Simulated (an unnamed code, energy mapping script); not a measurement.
# Spin model of MnSe from collinear orders

Aim: the exchange couplings of MnSe from the energies of a few collinear orders, and the ordering temperature that they give.

Calculated with the unnamed code; PBE with U on Mn d by linear response, ortho-atomic projectors; plane waves, U on orthogonalised atomic orbitals unless named otherwise, collinear spin, no spin–orbit coupling.

**What experiment says.**

“Structural and Magnetic Phase Transitions in MnTe-MnSe solid solutions” (2014, arxiv:1410.6562) quotes from earlier work for MnSe, NaCl-type cubic (powder): ordering temperature (Neel temperature of cubic phase) about 130 K [literature value; sample partly (30%) converted to NiAs phase below about 270 K, stacking …].

Most raw output is cut from this account.

The database entry behind the starting cell differs from later determinations by our own check (about 0.4 % short), so it need not match the best structure at ambient conditions.

### Step 1. The starting structure

Symmetry: Fm-3m, No. 225, cubic system. Conventional cell: a = 5.440 Å, b = 5.440 Å, c = 5.440 Å, α = 90.00°, β = 90.00°, γ = 90.00°. Mn has 6 Se at 2.72 Å nearest. Nearest to Se lie 6 Mn at 2.72 Å. Farther neighbours and most contacts between anions are not listed.

With a computed U no number in the result is fitted to experiment, though U carries the errors of its own one-shot run.

### Step 2. The Hubbard U from the response of the shell

A small shift of the shell's potential moves charge, once with all else frozen (χ₀) and once with the crystal screening it (χ); U is the difference of their inverses, taken as matrices. The response is summed over a mesh of wavevectors, so that a shifted site feels less of its own images.

input.yaml reads:

```yaml
crystal:
  lattice:
    - [0.0, -2.72, -2.72]
    - [-2.72, 0.0, -2.72]
    - [2.72, 2.72, -5.44]
  atoms:
    - { symbol: Mn, position: [0.5, 0.5, 0.5], spin: 4.5 }
    - { symbol: Mn, position: [0.0, 0.0, 0.0], spin: -4.5 }
    - { symbol: Se, position: [0.75, 0.75, 0.75] }
    - { symbol: Se, position: [0.25, 0.25, 0.25] }
magnetization:
  spin_polarized: true
kpoints:
  mp_grid: { grid: [8, 8, 8] }
hamiltonian:
  xc: pbe
  hubbard:
    sites: [{ species: Mn, l: d, u_eff: linear-response }]
    projectors: ortho-atomic
    lr: { qmesh: [2, 2, 2], qmesh_shift: [0.5, 0.5, 0.5] }
scf:
  occupations: { method: fermi_dirac, width: 0.05 }
output:
  eigenvalues: true
```

Launch:

```sh
$ dft run input.yaml --threads 4 --pin off --max-ram 8192MiB --backend cpu --events-out ev --progress --plain --runs-dir out
```

Run time: 8.5 min. Hardware: 4 threads of Arm Neoverse V1, shared host; peak memory 4.8 GiB; 34 min of CPU time.

Site by site:

| site | electrons | χ₀ (1/eV) | χ (1/eV) | U (eV) |
| --- | --- | --- | --- | --- |
| Mn1 | 5.490 | -0.2700 | -0.1257 | 4.25 |
| Mn2 | 5.490 | -0.2700 | -0.1257 | 4.25 |

For Mn1 the on-site elements alone give 1/χ₀ − 1/χ = 4.25 eV, the inverses of the full matrices 4.25 eV, and the program reports 4.25 eV. The state, moments and gap printed next belong to the closing SCF at this U.

The mean over each element's sites is typed into the runs below, where the first set of runs used U = 4 eV on Mn d, ortho-atomic projectors.

### Step 3. One set of occupation matrices for all orders

A corrected shell can settle in several orbital fillings. One parallel run, with an occupation width a fifth wider than the orders use, therefore is to supply the occupation matrices. All orders start from them.

input.yaml, the sections that differ from step 2:

```yaml
crystal:
  lattice:
    - [0.0, 2.72, 2.72]
    - [2.72, 0.0, 2.72]
    - [2.72, 2.72, 0.0]
  atoms:
    - { symbol: Mn, position: [0.0, 0.0, 0.0], spin: 4.5 }
    - { symbol: Se, position: [0.5, 0.5, 0.5] }
hamiltonian:
  xc: pbe
  hubbard:
    sites: [{ species: Mn, l: d, u_eff: 4.25 }]
    projectors: ortho-atomic
scf:
  occupations: { method: fermi_dirac, width: 0.06 }
# magnetization, kpoints, output: as in step 2
```

Elapsed: 1.5 s, on 4 threads; peak memory 0.34 GiB; 4.5 s of CPU time.

Read from the output:

```yaml
final_state: ferromagnetic
electrons_in_the_corrected_shells: 5.263 e
largest_moment: 4.573 μB
```

### Step 4. Parallel start in cell A (4 atoms)

The parallel order is the zero of energy for this cell and mesh.

input.yaml reads:

```yaml
crystal:
  lattice:
    - [0.0, -2.72, -2.72]
    - [-2.72, 0.0, -2.72]
    - [2.72, 2.72, -5.44]
  atoms:
    - { symbol: Mn, position: [0.5, 0.5, 0.5], spin: 4.5 }
    - { symbol: Mn, position: [0.0, 0.0, 0.0], spin: 4.5 }
    - { symbol: Se, position: [0.75, 0.75, 0.75] }
    - { symbol: Se, position: [0.25, 0.25, 0.25] }
magnetization:
  spin_polarized: true
kpoints:
  mp_grid: { grid: [8, 8, 8] }
hamiltonian:
  xc: pbe
  hubbard:
    sites:
      - { species: Mn, l: d, u_eff: 4.25 }
      - { site: 0, l: d, u_eff: 4.25, starting_ns: [{ spin: up, occupation_matrix: mn1_major }, { spin: down, occupation_matrix: mn1_minor }] }
      - { site: 1, l: d, u_eff: 4.25, starting_ns: [{ spin: up, occupation_matrix: mn1_major }, { spin: down, occupation_matrix: mn1_minor }] }
    projectors: ortho-atomic
    occupation_matrices:
      mn1_major:
        matrix:
          - [0.993, 0.0, 0.0, 0.0, 0.0]
          - [0.0, 0.998, 0.0, 0.0, 0.0]
          - [0.0, 0.0, 0.998, 0.0, 0.0]
          - [0.0, 0.0, 0.0, 0.993, 0.0]
          - [0.0, 0.0, 0.0, 0.0, 0.998]
      mn1_minor:
        matrix:
          - [0.107, 0.0, 0.0, 0.0, 0.0]
          - [0.0, 0.023, 0.0, 0.0, 0.0]
          - [0.0, 0.0, 0.023, 0.0, 0.0]
          - [0.0, 0.0, 0.0, 0.107, 0.0]
          - [0.0, 0.0, 0.0, 0.0, 0.023]
scf:
  occupations: { method: fermi_dirac, width: 0.05 }
output:
  eigenvalues: true
```

Elapsed: 8.7 s, on 4 threads; peak memory 0.66 GiB.

Spin moment in the sphere by atom:

| atom | spin moment in the sphere (μB) |
| --- | --- |
| Mn1 | 4.57 |
| Mn2 | 4.57 |
| Se3 | 0.08 |
| Se4 | 0.08 |

The run ends ferromagnetic.

### Step 5. Order 2: compensated +−, cell A of 4 atoms

This order reverses 6 of the 12 neighbours at 3.85 Å, 6 of the 6 neighbours at 5.44 Å and 12 of the 24 neighbours at 6.66 Å, counted for an average magnetic atom.

input.yaml: that of step 4 with these lines changed.

```diff
@@ -7,3 +7,3 @@
     - { symbol: Mn, position: [0.5, 0.5, 0.5], spin: 4.5 }
-    - { symbol: Mn, position: [0.0, 0.0, 0.0], spin: 4.5 }
+    - { symbol: Mn, position: [0.0, 0.0, 0.0], spin: -4.5 }
     - { symbol: Se, position: [0.75, 0.75, 0.75] }
@@ -20,3 +20,3 @@
       - { site: 0, l: d, u_eff: 4.25, starting_ns: [{ spin: up, occupation_matrix: mn1_major }, { spin: down, occupation_matrix: mn1_minor }] }
-      - { site: 1, l: d, u_eff: 4.25, starting_ns: [{ spin: up, occupation_matrix: mn1_major }, { spin: down, occupation_matrix: mn1_minor }] }
+      - { site: 1, l: d, u_eff: 4.25, starting_ns: [{ spin: up, occupation_matrix: mn1_minor }, { spin: down, occupation_matrix: mn1_major }] }
     projectors: ortho-atomic
```

Wall time 8.3 s (4 threads); peak memory 0.68 GiB; 32 s of CPU time.

Spin moment in the sphere by atom:

| atom | spin moment in the sphere (μB) |
| --- | --- |
| Mn1 | 4.48 |
| Mn2 | -4.48 |
| Se3 | 0.00 |
| Se4 | 0.00 |

The run ends antiferromagnetic, 40.51 meV a magnetic atom below the parallel order of its cell.

### Step 6. Run 3 (parallel; cell B, 4 atoms)

A new cell needs its own zero of energy.

This run holds the same structure in another cell (c 6.663 → 5.440 Å, α 73.2 → 90.0°, β 73.2 → 90.0°, γ 60.0 → 90.0°).

input.yaml reads:

```yaml
crystal:
  lattice:
    - [0.0, -2.72, -2.72]
    - [0.0, 2.72, -2.72]
    - [5.44, 0.0, 0.0]
  atoms:
    - { symbol: Mn, position: [0.5, 0.5, 0.5], spin: 4.5 }
    - { symbol: Mn, position: [0.0, 0.0, 0.0], spin: 4.5 }
    - { symbol: Se, position: [0.5, 0.5, 0.0] }
    - { symbol: Se, position: [0.0, 0.0, 0.5] }
magnetization:
  spin_polarized: true
kpoints:
  mp_grid: { grid: [7, 7, 5] }
hamiltonian:
  xc: pbe
  hubbard:
    sites:
      - { species: Mn, l: d, u_eff: 4.25 }
      - { site: 0, l: d, u_eff: 4.25, starting_ns: [{ spin: up, occupation_matrix: mn1_major }, { spin: down, occupation_matrix: mn1_minor }] }
      - { site: 1, l: d, u_eff: 4.25, starting_ns: [{ spin: up, occupation_matrix: mn1_major }, { spin: down, occupation_matrix: mn1_minor }] }
    projectors: ortho-atomic
    occupation_matrices:
      mn1_major:
        matrix:
          - [0.993, 0.0, 0.0, 0.0, 0.0]
          - [0.0, 0.998, 0.0, 0.0, 0.0]
          - [0.0, 0.0, 0.998, 0.0, 0.0]
          - [0.0, 0.0, 0.0, 0.993, 0.0]
          - [0.0, 0.0, 0.0, 0.0, 0.998]
      mn1_minor:
        matrix:
          - [0.107, 0.0, 0.0, 0.0, 0.0]
          - [0.0, 0.023, 0.0, 0.0, 0.0]
          - [0.0, 0.0, 0.023, 0.0, 0.0]
          - [0.0, 0.0, 0.0, 0.107, 0.0]
          - [0.0, 0.0, 0.0, 0.0, 0.023]
scf:
  occupations: { method: fermi_dirac, width: 0.05 }
output:
  eigenvalues: true
```

Run time: 4.5 s. Hardware: 4 threads; peak memory 0.5 GiB; 16 s of CPU time.

The run ends ferromagnetic. For each magnetic atom its energy differs from the parallel run of the first cell by 0.42 meV, an error that one common reference would have brought in.

### Step 7. Order 4: compensated +−, cell B of 4 atoms

This order reverses 8 of the 12 neighbours at 3.85 Å, 0 of the 6 neighbours at 5.44 Å and 16 of the 24 neighbours at 6.66 Å, counted for an average magnetic atom.

input.yaml: that of step 6 with these lines changed.

```diff
@@ -7,3 +7,3 @@
     - { symbol: Mn, position: [0.5, 0.5, 0.5], spin: 4.5 }
-    - { symbol: Mn, position: [0.0, 0.0, 0.0], spin: 4.5 }
+    - { symbol: Mn, position: [0.0, 0.0, 0.0], spin: -4.5 }
     - { symbol: Se, position: [0.5, 0.5, 0.0] }
@@ -20,3 +20,3 @@
       - { site: 0, l: d, u_eff: 4.25, starting_ns: [{ spin: up, occupation_matrix: mn1_major }, { spin: down, occupation_matrix: mn1_minor }] }
-      - { site: 1, l: d, u_eff: 4.25, starting_ns: [{ spin: up, occupation_matrix: mn1_major }, { spin: down, occupation_matrix: mn1_minor }] }
+      - { site: 1, l: d, u_eff: 4.25, starting_ns: [{ spin: up, occupation_matrix: mn1_minor }, { spin: down, occupation_matrix: mn1_major }] }
     projectors: ortho-atomic
```

Run time: 4.2 s. Hardware: 4 threads; peak memory 0.52 GiB.

The run ends antiferromagnetic, 12.15 meV a magnetic atom below the parallel order of its cell.

### Step 8. Order 5: parallel, cell C of 6 atoms

The parallel order again, as the reference for this cell.

input.yaml reads:

```yaml
crystal:
  lattice:
    - [0.0, 2.72, 2.72]
    - [0.0, 2.72, -2.72]
    - [-8.16, -2.72, 0.0]
  atoms:
    - { symbol: Mn, position: [0.0, 0.0, 0.0], spin: 4.5 }
    - { symbol: Mn, position: [0.333333333, 0.333333333, 0.666666667], spin: 4.5 }
    - { symbol: Mn, position: [0.666666667, 0.666666667, 0.333333333], spin: 4.5 }
    - { symbol: Se, position: [0.833333333, 0.833333333, 0.666666667] }
    - { symbol: Se, position: [0.166666667, 0.166666667, 0.333333333] }
    - { symbol: Se, position: [0.5, 0.5, 0.0] }
magnetization:
  spin_polarized: true
kpoints:
  mp_grid: { grid: [7, 7, 7] }
hamiltonian:
  xc: pbe
  hubbard:
    sites:
      - { species: Mn, l: d, u_eff: 4.25 }
      - { site: 0, l: d, u_eff: 4.25, starting_ns: [{ spin: up, occupation_matrix: mn1_major }, { spin: down, occupation_matrix: mn1_minor }] }
      - { site: 1, l: d, u_eff: 4.25, starting_ns: [{ spin: up, occupation_matrix: mn1_major }, { spin: down, occupation_matrix: mn1_minor }] }
      - { site: 2, l: d, u_eff: 4.25, starting_ns: [{ spin: up, occupation_matrix: mn1_major }, { spin: down, occupation_matrix: mn1_minor }] }
    projectors: ortho-atomic
    occupation_matrices:
      mn1_major:
        matrix:
          - [0.993, 0.0, 0.0, 0.0, 0.0]
          - [0.0, 0.998, 0.0, 0.0, 0.0]
          - [0.0, 0.0, 0.998, 0.0, 0.0]
          - [0.0, 0.0, 0.0, 0.993, 0.0]
          - [0.0, 0.0, 0.0, 0.0, 0.998]
      mn1_minor:
        matrix:
          - [0.107, 0.0, 0.0, 0.0, 0.0]
          - [0.0, 0.023, 0.0, 0.0, 0.0]
          - [0.0, 0.0, 0.023, 0.0, 0.0]
          - [0.0, 0.0, 0.0, 0.107, 0.0]
          - [0.0, 0.0, 0.0, 0.0, 0.023]
scf:
  occupations: { method: fermi_dirac, width: 0.05 }
output:
  eigenvalues: true
```

Run time: 13 s. Hardware: 4 threads; peak memory 0.83 GiB; 50 s of CPU time.

The run ends ferromagnetic. For each magnetic atom its energy differs from the parallel run of the first cell by 0.38 meV, an error that one common reference would have brought in.

### Step 9. Order 6: uncompensated ++−, cell C of 6 atoms

This order reverses 5.33 of the 12 neighbours at 3.85 Å, 1.33 of the 6 neighbours at 5.44 Å and 16 of the 24 neighbours at 6.66 Å, counted for an average magnetic atom.

input.yaml: that of step 8 with these lines changed.

```diff
@@ -8,3 +8,3 @@
     - { symbol: Mn, position: [0.333333333, 0.333333333, 0.666666667], spin: 4.5 }
-    - { symbol: Mn, position: [0.666666667, 0.666666667, 0.333333333], spin: 4.5 }
+    - { symbol: Mn, position: [0.666666667, 0.666666667, 0.333333333], spin: -4.5 }
     - { symbol: Se, position: [0.833333333, 0.833333333, 0.666666667] }
@@ -23,3 +23,3 @@
       - { site: 1, l: d, u_eff: 4.25, starting_ns: [{ spin: up, occupation_matrix: mn1_major }, { spin: down, occupation_matrix: mn1_minor }] }
-      - { site: 2, l: d, u_eff: 4.25, starting_ns: [{ spin: up, occupation_matrix: mn1_major }, { spin: down, occupation_matrix: mn1_minor }] }
+      - { site: 2, l: d, u_eff: 4.25, starting_ns: [{ spin: up, occupation_matrix: mn1_minor }, { spin: down, occupation_matrix: mn1_major }] }
     projectors: ortho-atomic
```

Wall time 14 s (4 threads); peak memory 0.86 GiB.

The run ends ferrimagnetic, 20.91 meV a magnetic atom below the parallel order of its cell.

### Step 10. Run 7 (parallel; cell D, 6 atoms)

This run holds the same structure in another cell (c 8.601 → 9.422 Å, α 102.9 → 90.0°, β 102.9 → 90.0°, γ 90.0 → 120.0°).

input.yaml reads:

```yaml
crystal:
  lattice:
    - [0.0, 2.72, 2.72]
    - [-2.72, 0.0, -2.72]
    - [-5.44, -5.44, 5.44]
  atoms:
    - { symbol: Mn, position: [0.0, 0.0, 0.0], spin: 4.5 }
    - { symbol: Mn, position: [0.333333333, 0.666666667, 0.666666667], spin: 4.5 }
    - { symbol: Mn, position: [0.666666667, 0.333333333, 0.333333333], spin: 4.5 }
    - { symbol: Se, position: [0.666666667, 0.333333333, 0.833333333] }
    - { symbol: Se, position: [0.0, 0.0, 0.5] }
    - { symbol: Se, position: [0.333333333, 0.666666667, 0.166666667] }
magnetization:
  spin_polarized: true
kpoints:
  mp_grid: { grid: [8, 8, 3] }
hamiltonian:
  xc: pbe
  hubbard:
    sites:
      - { species: Mn, l: d, u_eff: 4.25 }
      - { site: 0, l: d, u_eff: 4.25, starting_ns: [{ spin: up, occupation_matrix: mn1_major }, { spin: down, occupation_matrix: mn1_minor }] }
      - { site: 1, l: d, u_eff: 4.25, starting_ns: [{ spin: up, occupation_matrix: mn1_major }, { spin: down, occupation_matrix: mn1_minor }] }
      - { site: 2, l: d, u_eff: 4.25, starting_ns: [{ spin: up, occupation_matrix: mn1_major }, { spin: down, occupation_matrix: mn1_minor }] }
    projectors: ortho-atomic
    occupation_matrices:
      mn1_major:
        matrix:
          - [0.993, 0.0, 0.0, 0.0, 0.0]
          - [0.0, 0.998, 0.0, 0.0, 0.0]
          - [0.0, 0.0, 0.998, 0.0, 0.0]
          - [0.0, 0.0, 0.0, 0.993, 0.0]
          - [0.0, 0.0, 0.0, 0.0, 0.998]
      mn1_minor:
        matrix:
          - [0.107, 0.0, 0.0, 0.0, 0.0]
          - [0.0, 0.023, 0.0, 0.0, 0.0]
          - [0.0, 0.0, 0.023, 0.0, 0.0]
          - [0.0, 0.0, 0.0, 0.107, 0.0]
          - [0.0, 0.0, 0.0, 0.0, 0.023]
scf:
  occupations: { method: fermi_dirac, width: 0.05 }
output:
  eigenvalues: true
```

It took 8.1 s on 4 threads; peak memory 0.72 GiB.

The run ends ferromagnetic. For each magnetic atom its energy differs from the parallel run of the first cell by 0.05 meV, an error that one common reference would have brought in.

### Step 11. Uncompensated ++− start in cell D (6 atoms)

This order reverses 4 of the 12 neighbours at 3.85 Å, 4 of the 6 neighbours at 5.44 Å and 12 of the 24 neighbours at 6.66 Å, counted for an average magnetic atom.

input.yaml: that of step 10 with these lines changed.

```diff
@@ -8,3 +8,3 @@
     - { symbol: Mn, position: [0.333333333, 0.666666667, 0.666666667], spin: 4.5 }
-    - { symbol: Mn, position: [0.666666667, 0.333333333, 0.333333333], spin: 4.5 }
+    - { symbol: Mn, position: [0.666666667, 0.333333333, 0.333333333], spin: -4.5 }
     - { symbol: Se, position: [0.666666667, 0.333333333, 0.833333333] }
@@ -23,3 +23,3 @@
       - { site: 1, l: d, u_eff: 4.25, starting_ns: [{ spin: up, occupation_matrix: mn1_major }, { spin: down, occupation_matrix: mn1_minor }] }
-      - { site: 2, l: d, u_eff: 4.25, starting_ns: [{ spin: up, occupation_matrix: mn1_major }, { spin: down, occupation_matrix: mn1_minor }] }
+      - { site: 2, l: d, u_eff: 4.25, starting_ns: [{ spin: up, occupation_matrix: mn1_minor }, { spin: down, occupation_matrix: mn1_major }] }
     projectors: ortho-atomic
```

Wall time 7.9 s (4 threads); peak memory 0.7 GiB.

The run ends ferrimagnetic, 34.23 meV a magnetic atom below the parallel order of its cell.

### Step 12. Order 9: parallel, cell E of 6 atoms

This run holds the same structure in another cell (b 3.847 → 5.440 Å, c 9.422 → 6.663 Å, α 90.0 → 114.1°, β 90.0 → 106.8°, γ 120.0 → 90.0°).

input.yaml reads:

```yaml
crystal:
  lattice:
    - [0.0, -2.72, -2.72]
    - [-5.44, 0.0, 0.0]
    - [2.72, 5.44, -2.72]
  atoms:
    - { symbol: Mn, position: [0.666666667, 0.666666667, 0.333333333], spin: 4.5 }
    - { symbol: Mn, position: [0.333333333, 0.333333333, 0.666666667], spin: 4.5 }
    - { symbol: Mn, position: [0.0, 0.0, 0.0], spin: 4.5 }
    - { symbol: Se, position: [0.666666667, 0.166666667, 0.333333333] }
    - { symbol: Se, position: [0.333333333, 0.833333333, 0.666666667] }
    - { symbol: Se, position: [0.0, 0.5, 0.0] }
magnetization:
  spin_polarized: true
kpoints:
  mp_grid: { grid: [7, 7, 7] }
hamiltonian:
  xc: pbe
  hubbard:
    sites:
      - { species: Mn, l: d, u_eff: 4.25 }
      - { site: 0, l: d, u_eff: 4.25, starting_ns: [{ spin: up, occupation_matrix: mn1_major }, { spin: down, occupation_matrix: mn1_minor }] }
      - { site: 1, l: d, u_eff: 4.25, starting_ns: [{ spin: up, occupation_matrix: mn1_major }, { spin: down, occupation_matrix: mn1_minor }] }
      - { site: 2, l: d, u_eff: 4.25, starting_ns: [{ spin: up, occupation_matrix: mn1_major }, { spin: down, occupation_matrix: mn1_minor }] }
    projectors: ortho-atomic
    occupation_matrices:
      mn1_major:
        matrix:
          - [0.993, 0.0, 0.0, 0.0, 0.0]
          - [0.0, 0.998, 0.0, 0.0, 0.0]
          - [0.0, 0.0, 0.998, 0.0, 0.0]
          - [0.0, 0.0, 0.0, 0.993, 0.0]
          - [0.0, 0.0, 0.0, 0.0, 0.998]
      mn1_minor:
        matrix:
          - [0.107, 0.0, 0.0, 0.0, 0.0]
          - [0.0, 0.023, 0.0, 0.0, 0.0]
          - [0.0, 0.0, 0.023, 0.0, 0.0]
          - [0.0, 0.0, 0.0, 0.107, 0.0]
          - [0.0, 0.0, 0.0, 0.0, 0.023]
scf:
  occupations: { method: fermi_dirac, width: 0.05 }
output:
  eigenvalues: true
```

Wall time 22 s (4 threads); peak memory 1.1 GiB; 82 s of CPU time.

The run ends ferromagnetic. For each magnetic atom its energy differs from the parallel run of the first cell by -0.08 meV, an error that one common reference would have brought in.

(Part 1 of 2 ends here.)

[Logs and program files are shortened in this print: banners, set-up blocks, solver, clock and traceback lines can be left out without a mark of their own.]

[Logs are printed without paths, hosts, clocks, repeated set-up lines and the standing remarks that a program may print on its own settings, such as how far it seeks lower states.]

[Hosts, paths, dates, database ids (printed as entryN), source tags and the programs' standing remarks are cut or masked in the printed files.]

[Where a cell is said to come from a database of computed structures, the database is the Materials Project.]
